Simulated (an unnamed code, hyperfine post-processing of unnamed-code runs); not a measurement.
# Muon sites in KNiF3

Aim: the sites at which an implanted muon comes to rest in KNiF3, and what a muon-spin experiment would see there. The muon is a hydrogen atom in the runs.

Program: the unnamed code. Level of theory: DFT, PBE+U, plane-wave PAW, PAW set soft_2, collinear spin, scalar-relativistic. Results are calculated unless marked as measured.

Most raw output is cut from this account.

The database entry behind the starting cell differs from later determinations by our own check (about 0.35 % short), so it need not match the best structure at ambient conditions.

## (1) The structure

Symmetry: Pm-3m, No. 221, cubic system. Conventional cell: a = 4.000 Å, b = 4.000 Å, c = 4.000 Å, α = 90.00°, β = 90.00°, γ = 90.00°. Ni has 6 F at 2.00 Å nearest. Nearest to K lie 12 F at 2.83 Å. F has 2 Ni at 2.00 Å and 4 K at 2.83 Å nearest. Farther neighbours and most contacts between anions are not listed.

The magnetic order is assumed, not searched for: a collinear antiferromagnetic pattern that fits the cell.

## (2) The host

The host is run first, to get the moments from which the muon runs start.

The input, input.yaml:

```yaml
crystal:
  lattice:
    - [4.0, 4.0, 4.0]
    - [4.0, -4.0, -4.0]
    - [4.0, 4.0, -4.0]
  atoms:
    - { symbol: Ni, position: [0.5, 0.0, 0.0], spin: 2.0 }
    - { symbol: Ni, position: [0.5, 0.5, 0.5], spin: -2.0 }
    - { symbol: Ni, position: [0.0, 0.5, 0.0], spin: 2.0 }
    - { symbol: Ni, position: [0.0, 0.0, 0.5], spin: -2.0 }
    - { symbol: K, position: [0.0, 0.0, 0.0] }
    - { symbol: K, position: [0.0, 0.5, 0.5] }
    - { symbol: K, position: [0.5, 0.5, 0.0] }
    - { symbol: K, position: [0.5, 0.0, 0.5] }
    - { symbol: F, position: [0.5, 0.25, 0.75] }
    - { symbol: F, position: [0.5, 0.75, 0.25] }
    - { symbol: F, position: [0.0, 0.75, 0.75] }
    - { symbol: F, position: [0.0, 0.25, 0.25] }
    - { symbol: F, position: [0.25, 0.75, 0.0] }
    - { symbol: F, position: [0.25, 0.25, 0.5] }
    - { symbol: F, position: [0.75, 0.25, 0.0] }
    - { symbol: F, position: [0.75, 0.75, 0.5] }
    - { symbol: F, position: [0.25, 0.0, 0.25] }
    - { symbol: F, position: [0.25, 0.5, 0.75] }
    - { symbol: F, position: [0.75, 0.5, 0.25] }
    - { symbol: F, position: [0.75, 0.0, 0.75] }
magnetization:
  spin_polarized: true
kpoints:
  mp_grid: { grid: [2, 2, 2] }
scf:
  lower_state_search: "off"
  occupations: { method: fermi_dirac, width: 0.05 }
hamiltonian:
  xc: pbe
  hubbard: [{ species: Ni, l: d, u_eff: 6 }]
output:
  efg:
    contact_densities: true
    quadrupole_moments_barn: { Ni: 0.162, K: 0.0603 }
  forces: true
```

The run is started by

```sh
dft run input.yaml --threads 4 --pin off --max-ram 8192MiB --backend cpu --events-out ev --progress --plain --runs-dir out
```

Run time: 4.3 s. Hardware: 4 threads of Arm Neoverse V2, shared host; peak memory 0.94 GiB.

The magnetic ions carry 1.74 μB in their spheres.

The cell carries a net spin moment of 0.00 μB and an absolute one of 7.77 μB, so the moments cancel.

## (3) Start at (0.004, 0.253, 0.756), cell charge +1

The muon is put into a void, 1.95 Å from the nearest atom. The cell has one electron fewer, as for a bare positive muon.

Changes to input.yaml since step 2:

```diff
@@ -6,6 +6,6 @@
   atoms:
-    - { symbol: Ni, position: [0.5, 0.0, 0.0], spin: 2.0 }
-    - { symbol: Ni, position: [0.5, 0.5, 0.5], spin: -2.0 }
-    - { symbol: Ni, position: [0.0, 0.5, 0.0], spin: 2.0 }
-    - { symbol: Ni, position: [0.0, 0.0, 0.5], spin: -2.0 }
+    - { symbol: Ni, position: [0.5, 0.0, 0.0], spin: 1.7 }
+    - { symbol: Ni, position: [0.5, 0.5, 0.5], spin: -1.7 }
+    - { symbol: Ni, position: [0.0, 0.5, 0.0], spin: 1.7 }
+    - { symbol: Ni, position: [0.0, 0.0, 0.5], spin: -1.7 }
     - { symbol: K, position: [0.0, 0.0, 0.0] }
@@ -26,4 +26,6 @@
     - { symbol: F, position: [0.75, 0.0, 0.75] }
+    - { symbol: H, position: [0.00375, 0.2525, 0.75625] }
 magnetization:
   spin_polarized: true
+total_charge: 1
 kpoints:
@@ -41 +43,5 @@
   forces: true
+# [... lines on directions and stored grids left out ...]
+relax:
+  f_tol: 0.03
+  max_steps: 35
```

Elapsed: 82 s, on 4 threads; peak memory 1.3 GiB.

Step by step:

```csv
step,energy less that of the first step (eV),largest force component (eV/Å)
1,0.0000,1.8313
2,-1.0679,1.3882
3,-1.8159,1.3554
4,-2.4084,2.2734
5,-2.8008,2.2841
6,-3.1583,0.6670
7,-3.3091,0.5199
8,-3.4124,0.0956
9,-3.4155,0.0229
```

The atoms that moved most (Å):

```
atom      dx      dy      dz  length
 H21   0.637  -0.028  -0.620   0.890
 F15   0.054   0.002   0.385   0.388
 F18  -0.329   0.002  -0.047   0.333
  K5  -0.072   0.202   0.070   0.226
  K6  -0.071  -0.199   0.070   0.223
 Ni3   0.092   0.001  -0.103   0.138
 F19  -0.090   0.001  -0.013   0.091
 F17   0.051   0.001   0.054   0.074
```

Final coordinates:

```
Ni K F H
1.0
     4.00000    4.00000    4.00000
     4.00000   -4.00000   -4.00000
     4.00000    4.00000   -4.00000
Ni K F H
4 4 12 1
Direct
  0.50551 0.99822 0.99307
  0.49522 0.49264 0.49777
  0.99869 0.51135 0.01300
  0.99973 0.99652 0.49714
  0.99982 0.96578 0.01651
  0.99982 0.51604 0.46635
  0.49908 0.49888 0.99907
  0.49912 0.99784 0.50012
  0.50036 0.25134 0.75159
  0.50012 0.75151 0.25148
  0.99936 0.74154 0.75046
  0.99930 0.24956 0.24269
  0.26021 0.75103 0.99108
  0.24389 0.24550 0.50209
  0.80485 0.25657 0.95214
  0.73925 0.74301 0.50401
  0.26303 0.00623 0.24343
  0.20294 0.45857 0.75612
  0.73711 0.48858 0.25169
  0.75051 0.99611 0.74616
  0.00585 0.33568 0.83028
```

Nearest to the muon at the end: F 1.15 Å, F 1.16 Å, Ni 2.03 Å, K 2.43 Å, K 2.43 Å, F 2.70 Å. Contact field -0.009 T.

Local field by direction of the up moments, on the Cartesian axes of the input's lattice (dipolar tensor of the spin density, contact field, Lorentz field 0.000 T):

| moments along | dipolar field (T) | \|B\| (T) | precession (MHz) |
| --- | --- | --- | --- |
| x | 0.199, 0.000, -0.241 | 0.307 | 41.6 |
| y | 0.000, -0.225, 0.000 | 0.234 | 31.7 |
| z | -0.241, 0.000, 0.026 | 0.241 | 32.7 |

The relaxation ends 163 meV an atom lower, with a largest force component of 0.023 eV/Å.

## (4) Start at (0.625, 0.250, 0.875), cell charge +1

The muon is put 1.41 Å from its nearest atom, a rough guess at a bonding site. The cell has one electron fewer, as for a bare positive muon.

Changes to input.yaml since step 3:

```diff
@@ -26,3 +26,3 @@
     - { symbol: F, position: [0.75, 0.0, 0.75] }
-    - { symbol: H, position: [0.00375, 0.2525, 0.75625] }
+    - { symbol: H, position: [0.625, 0.25, 0.875] }
 magnetization:
```

Elapsed: 78 s, on 4 threads; peak memory 1.2 GiB.

Step by step:

```csv
step,energy less that of the first step (eV),largest force component (eV/Å)
1,0.0000,4.2572
2,-0.8993,2.8074
3,-2.0817,0.8809
4,-2.2603,0.1698
5,-2.2717,0.1414
6,-2.2749,0.0460
7,-2.2754,0.0122
8,-2.2756,0.0118
9,-2.2756,0.0050
10,-2.2756,0.0037
11,-2.2756,0.0028
```

The run keeps the 2 symmetry operations that it works with, so distortions that break them were not tested.

The atoms that moved most (Å):

```csv
atom,dx,dy,dz,length
H21,0.282,-0.293,0.000,0.407
F15,-0.096,-0.317,0.000,0.331
F9,0.305,0.095,0.000,0.319
Ni1,-0.140,0.147,0.000,0.203
K6,0.027,-0.028,0.195,0.199
K7,0.027,-0.028,-0.195,0.199
F14,0.009,0.088,0.000,0.089
F12,-0.085,-0.007,0.000,0.086
```

The relaxed structure:

```
Ni K F H
1.0
     4.00000    4.00000    4.00000
     4.00000   -4.00000   -4.00000
     4.00000    4.00000   -4.00000
Ni K F H
4 4 12 1
Direct
  0.48245 0.96410 0.01835
  0.50135 0.49782 0.50353
  0.99620 0.49738 0.99883
  0.99760 0.99490 0.50270
  0.99556 0.99035 0.00479
  0.02773 0.50687 0.47210
  0.47897 0.50687 0.02086
  0.49514 0.99035 0.50521
  0.53812 0.27628 0.76184
  0.50377 0.74647 0.25730
  0.99556 0.74389 0.75167
  0.98934 0.24022 0.24911
  0.24317 0.74814 0.99504
  0.25109 0.24007 0.51103
  0.73798 0.27761 0.96037
  0.74845 0.74339 0.50506
  0.25255 0.99642 0.24808
  0.24256 0.48531 0.75741
  0.74272 0.48531 0.25725
  0.74450 0.99642 0.75613
  0.66020 0.32185 0.83835
```

Nearest to the muon at the end: F 1.15 Å, F 1.16 Å, Ni 2.02 Å, K 2.43 Å, K 2.43 Å, F 2.69 Å. Contact field -0.012 T.

Local field by direction of the up moments, on the Cartesian axes of the input's lattice (dipolar tensor of the spin density, contact field, Lorentz field 0.000 T):

| moments along | dipolar field (T) | \|B\| (T) | precession (MHz) |
| --- | --- | --- | --- |
| x | 0.210, -0.241, 0.000 | 0.312 | 42.2 |
| y | -0.241, 0.020, 0.000 | 0.241 | 32.7 |
| z | 0.000, 0.000, -0.230 | 0.242 | 32.8 |

The relaxation ends 108 meV an atom lower, with a largest force component of 0.0028 eV/Å.

## (5) The sites together

```csv
start,cell charge,energy above the lowest of this charge (eV),nearest atoms (Å),contact field (T),"precession, moments along x, y, z (MHz)"
1,+1,0.00,"F 1.15, F 1.16",-0.009,"41.6, 31.7, 32.7"
2,+1,0.00,"F 1.15, F 1.16",-0.012,"42.2, 32.7, 32.8"
```

## (6) Summary of results

```json
{"lowest site found": "F 1.15, F 1.16 Å; precession 42.2, 32.7, 32.8 MHz for moments along x, y, z"}
```

In words: The positive muon sits between two fluorines, the F–μ–F state. With the assumed pattern its spin would precess in zero field at 42, 33 or 33 MHz for moments along x, y or z. The field hangs on the pattern, which need not be the crystal's real order. Two starts end with the same nearest neighbours, probably on sites alike in the crystal; the cell's shape, the spin pattern and the force tolerance can still part their energies a little. Only a few starting points were tried, so a lower site may exist. The muon is held at rest: its zero-point motion, several tenths of an eV, can reorder sites and changes contact couplings. A charged cell sits in a uniform background, and the muon's images lie only 6.9 Å apart, which can shift site energies by tenths of an eV.

[Logs are printed without paths, hosts, clocks, repeated set-up lines and the standing remarks that a program may print on its own settings, such as how far it seeks lower states.]

[Hosts, paths, dates, database ids (printed as entryN), source tags and the programs' standing remarks are cut or masked in the printed files.]
